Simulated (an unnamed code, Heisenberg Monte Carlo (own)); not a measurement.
# Li2CoCl4: the spin model worked by hand

The couplings of Li2CoCl4 come from one DFT run. What ordering temperature do they give in mean field, and can the program's values be reproduced by hand?

Method: PBEsol with U = 3.5 eV on Co d; plane-wave spin-polarised DFT, collinear, default PAW files, exchange couplings from one run's states, in the unnamed code.

The experiments to compare with:

For Li2CoCl4, low temperature orthorhombic (powder from solidified melt), “Zero-field magnetic structure and metamagnetic phase transitions of the cobalt chain compound Li2CoCl4” (2023, arxiv:2307.06899) gives, by magnetic susceptibility: ordering temperature (Neel temperature at 1 kOe) 6.8 K [from the susceptibility peak in a 1 kOe field, not zero field].

In doubt: couplings from runs with rigid moments are approximate, which bears on exchange couplings and what follows from them.

### Step 1. Starting point

Symmetry: Cmmm, No. 65, orthorhombic system. The conventional cell has a = 7.238 Å, b = 9.831 Å, c = 3.589 Å, α = 90.00°, β = 90.00°, γ = 90.00°. Li has 6 Cl at 2.46 to 2.55 Å nearest. Nearest to Co lie 6 Cl at 2.30 to 2.44 Å. Nearest to Cl lie 2 Co at 2.44 Å and 2 Li at 2.46 Å. Cl has 1 Co at 2.30 Å and 4 Li at 2.55 Å nearest. Farther neighbours and most contacts between anions are not listed.

Coordinates:

```cif
data_structure
_symmetry_space_group_name_H-M 'P 1'
_symmetry_Int_Tables_number 1
_cell_length_a 12.2085
_cell_length_b 7.2384
_cell_length_c 3.5895
_cell_angle_alpha 90.000
_cell_angle_beta 90.000
_cell_angle_gamma 53.637
_cell_volume 255.44
loop_
_atom_site_label
_atom_site_type_symbol
_atom_site_fract_x
_atom_site_fract_y
_atom_site_fract_z
_atom_site_occupancy
Li1 Li 0.25000 0.00000 0.50000 1
Li2 Li 0.75000 0.00000 0.50000 1
Li3 Li 0.75000 0.50000 0.50000 1
Li4 Li 0.25000 0.50000 0.50000 1
Co5 Co 0.00000 0.00000 0.00000 1
Co6 Co 0.50000 0.00000 0.00000 1
Cl7 Cl 0.00000 0.77130 0.50000 1
Cl8 Cl 0.50000 0.77130 0.50000 1
Cl9 Cl 0.26647 0.23353 0.00000 1
Cl10 Cl 0.76647 0.23353 0.00000 1
Cl11 Cl 0.00000 0.22870 0.50000 1
Cl12 Cl 0.50000 0.22870 0.50000 1
Cl13 Cl 0.73353 0.76647 0.00000 1
Cl14 Cl 0.23353 0.76647 0.00000 1
```

### Step 2. What the run gave

The input, input.yaml:

```yaml
crystal:
  lattice:
    - [7.23844348, -9.83113578, 0.0]
    - [7.23844348, 0.0, 0.0]
    - [0.0, 0.0, 3.58948008]
  atoms:
    - { symbol: Li, position: [0.25, 0.0, 0.5] }
    - { symbol: Li, position: [0.75, 0.0, 0.5] }
    - { symbol: Li, position: [0.75, 0.5, 0.5] }
    - { symbol: Li, position: [0.25, 0.5, 0.5] }
    - { symbol: Co, position: [0.0, 0.0, 0.0], spin: 2.5 }
    - { symbol: Co, position: [0.5, 0.0, 0.0], spin: -2.5 }
    - { symbol: Cl, position: [0.0, 0.77130017, 0.5] }
    - { symbol: Cl, position: [0.5, 0.77130017, 0.5] }
    - { symbol: Cl, position: [0.2664696, 0.2335304, 0.0] }
    - { symbol: Cl, position: [0.7664696, 0.2335304, 0.0] }
    - { symbol: Cl, position: [0.0, 0.22869983, 0.5] }
    - { symbol: Cl, position: [0.5, 0.22869983, 0.5] }
    - { symbol: Cl, position: [0.7335304, 0.7664696, 0.0] }
    - { symbol: Cl, position: [0.2335304, 0.7664696, 0.0] }
magnetization:
  spin_polarized: true
kpoints:
  mp_grid: { grid: [3, 6, 8] }
  band_path:
    path:
      - [0.0, 0.0, 0.0]
      - [0.0, 0.0, 0.5]
      - [0.5, 0.5, 0.5]
      - [0.5, 0.5, 0.0]
      - [0.0, 0.0, 0.0]
      - [-0.5, 0.0, 0.0]
      - [-0.5, 0.0, 0.5]
    npoints: 11
hamiltonian:
  xc: pbesol
  hubbard:
    sites: [{ species: Co, l: d, u_eff: 3.5, starting_ns: occupation_matrices }]
scf:
  occupations: { method: fermi_dirac, width: 0.1 }
  lower_state_search: "off"
output:
  write_bands: true
  eigenstates:
    nscf_kmesh: { grid: [3, 6, 10] }
    top_band: c102
    exchange_couplings: { magnetic: [{ species: Co }] }
checkpoint:
  read: ground.run
```

Launch:

```console
$ dft run input.yaml --threads 8 --pin off --max-ram 15360MiB --backend cpu --events-out ev --progress --plain --runs-dir out
```

Numbers of over 12 decimals in the logs are rounded to 6 here.

What it wrote:

```text
Warning: crystal.symmetry: narrowed to the stabiliser of the occupation matrices — unitary ops 8 → 4, anti-unitary 8 → 4; lowered by the specified shells (site 4, l: d), (site 5, l: d); largest admitted image defect 1.3e-15, smallest excluded 5.7e-1 — at a splitting's scale: the group the occupation matrices' own texture admits
[...]
k-point 0 ↑: bands = [... 47 lower, 2.8268, 3.1795, 3.3308, 3.4586, 6.1958, 6.8912, 6.9589, 8.8021, ... 13 higher]
  k-point 1 ↑: bands = [... 47 lower, 2.8060, 3.0358, 3.2365, 3.4152, 6.1994, 6.8614, 6.8902, 9.2528, ... 13 higher]
  k-point 2 ↑: bands = [... 47 lower, 2.8846, 2.9022, 3.1795, 3.4952, 6.1819, 6.8266, 6.8530, 10.1545, ... 13 higher]
  k-point 49 ↓: bands = [... 47 lower, 2.9351, 2.9424, 3.3478, 3.4487, 6.1201, 6.7484, 6.9992, 9.9391, ... 13 higher]
Occupation matrices written to <dir>
[key lines of the parts left out:]
SCF converged after 13 iterations
Magnetization: 0.0000 μB (51.0000 up, 51.0000 down)
Free energy (F): -19500.481794 eV
Fermi energy:    4.845383 eV
```

Elapsed: 12 min, on 8 threads of Arm Neoverse V2, shared host; peak memory 5.1 GiB; 1.6 h of CPU time.

This run about the antiferromagnetic state, at constrained moments, gave the couplings below. The convention is E = −Σ J_ij e_i·e_j over ordered pairs of unit vectors, so every pair counts twice and J > 0 favours parallel moments. The Co atoms that carry the moments see the same couplings, so one of them stands for all; s is +1 for neighbours whose moment is parallel in this state and −1 for opposed ones.

```csv
distance (Å),neighbours z,s,J (meV)
3.59,2,+1,0.681
6.10,2,-1,-0.00175
6.10,2,-1,-0.0246
7.08,4,-1,-0.19
7.08,4,-1,-0.2
7.18,2,+1,-0.254
7.24,2,+1,-0.058
```

Shells beyond 7.24 Å are left out: from this cut on the running sum stays, over the next shells, within 2.5 % of the sum out to 10.8 Å, so closeness to the program's value is partly built in; the exercise shows the formula.

### Step 3. Mean-field temperature

Replace the neighbours of one spin by their thermal mean, ⟨e_j⟩ = s_j m ẑ. Since each pair enters the energy twice, the spin feels E = −h e_z with h = 2 J₀ m and J₀ = Σ z s J. A classical unit vector in this field has m = L(h/k_BT), and the Langevin function starts as L(x) ≈ x/3. A solution with m ≠ 0 first appears where 2 J₀/(3 k_BT) = 1.

| distance (Å) | z × s × J | term (meV) | running J₀ (meV) | 2 J₀/3k_B (K) |
| --- | --- | --- | --- | --- |
| 3.59 | 2 × (+1) × (0.681) | 1.36 | 1.36 | 10.5 |
| 6.10 | 2 × (-1) × (-0.00175) | 0.0035 | 1.37 | 10.6 |
| 6.10 | 2 × (-1) × (-0.0246) | 0.0492 | 1.41 | 10.9 |
| 7.08 | 4 × (-1) × (-0.19) | 0.76 | 2.17 | 16.8 |
| 7.08 | 4 × (-1) × (-0.2) | 0.8 | 2.97 | 23.0 |
| 7.18 | 2 × (+1) × (-0.254) | -0.508 | 2.47 | 19.1 |
| 7.24 | 2 × (+1) × (-0.058) | -0.116 | 2.35 | 18.2 |

With k_B = 0.08617 meV/K: T = 2 × 2.351 / (3 × 0.08617) = 18.2 K. The program, summing all shells, gives 17.9 K.

### Step 4. Energies of other orders

The energy of a collinear order is −Σ z s J a spin, with the signs s of that order. Summed by program over every pair out to 10.8 Å, against the free energies of self-consistent runs at a smearing of 0.1 eV (meV a magnetic atom, above «antiferro q=(1/2,1/2,0) +−»; q in fractions of the reciprocal vectors of the smallest cell):

| typed order | from the couplings | self-consistent | largest moment (μB) |
| --- | --- | --- | --- |
| antiferro q=(0,1/2,0) +− | 1.22 | 1.21 | 2.54 |
| antiferro q=(0,0,1/2) +− | 2.75 | 2.40 | 2.54 |
| ferro + | 3.24 | 3.26 | 2.54 |
| antiferro q=(0,1/2,1/2) +− | 4.07 | 3.77 | 2.54 |
| antiferro q=(1/2,1/2,1/2) +− | 5.75 | 5.53 | 2.54 |

### Step 5. Outcome

```
J₀ from the table                     : 2.35 meV
mean-field temperature by hand        : 18.2 K
mean-field temperature of the program : 17.9 K
```

In words: The table gives J₀ = 2.35 meV and a mean-field temperature of 18.2 K, 1.8 % from the program's value. Summed by distance, the neighbours at 7.08 Å support the order most, with 1.56 meV. The negative terms, 2 of 7, work against the order and lower J₀ by 0.624 meV together. The couplings miss the energies of the other orders by up to 14 %; leaving out the last 1 Å of pairs moves the sums by up to 0.0290 meV. Fluctuations lower the estimate: 10.9 K by Tyablikov, 11.8 K by Monte Carlo (own code), smoothed heat-capacity peak and 13.0 K by its susceptibility peak, against 17.9 K in mean field. Possible causes of the miss against experiment: the U used is a customary value (see the range over U); the cell is not a measured one.

Caveats: The temperatures are classical; the common factor (S+1)/S = 1.7 would raise each of them and widen every miss. On simple test lattices, Monte Carlo cells of this size put the heat-capacity peak about 5 % under the transition. In sibling runs with other settings (the Hubbard U, the kind of rotation and the functional; 1 of 3 at rigid moments) this order has 24.4 K in mean field; it is not, or not firmly, in 2 (U = 0 and rigid moments). This exercise is set only for crystals whose listed pairs give the program's mean-field value within 4 %, so that agreement is no test of the method. Temperatures are for classical spins of fixed length. The cell is a computed entry of a database, at its computed volume; whether it is the phase that this substance takes at low temperature was not checked, so the results belong to this structure alone. The program's own search for lower states was off in the run that this rests on.

Calculation against experiment:

```
                quantity  measured  mean field, by hand       Tyablikov  Monte Carlo (own code), smoothed heat-capacity peak  its susceptibility peak
ordering temperature (K)       6.8      18.2 (+167.4 %)  10.9 (+59.9 %)                                       11.8 (+73.6 %)           13.0 (+91.5 %)
```

Measured values from arxiv:2307.06899 (2023).

Verdict: For the ordering temperature, of the levels listed nearest comes Tyablikov (+59.9 %) and farthest mean field, by hand (+167.4 %). No cell relaxation is part of this session.

[Logs and program files are shortened in this print: banners, set-up blocks, solver, clock and traceback lines can be left out without a mark of their own.]

[Logs are printed without paths, hosts, clocks, repeated set-up lines and the standing remarks that a program may print on its own settings, such as how far it seeks lower states.]

[Hosts, paths, dates, database ids (printed as entryN), source tags and the programs' standing remarks are cut or masked in the printed files.]

[Where a cell is said to come from a database of computed structures, the database is the Materials Project.]
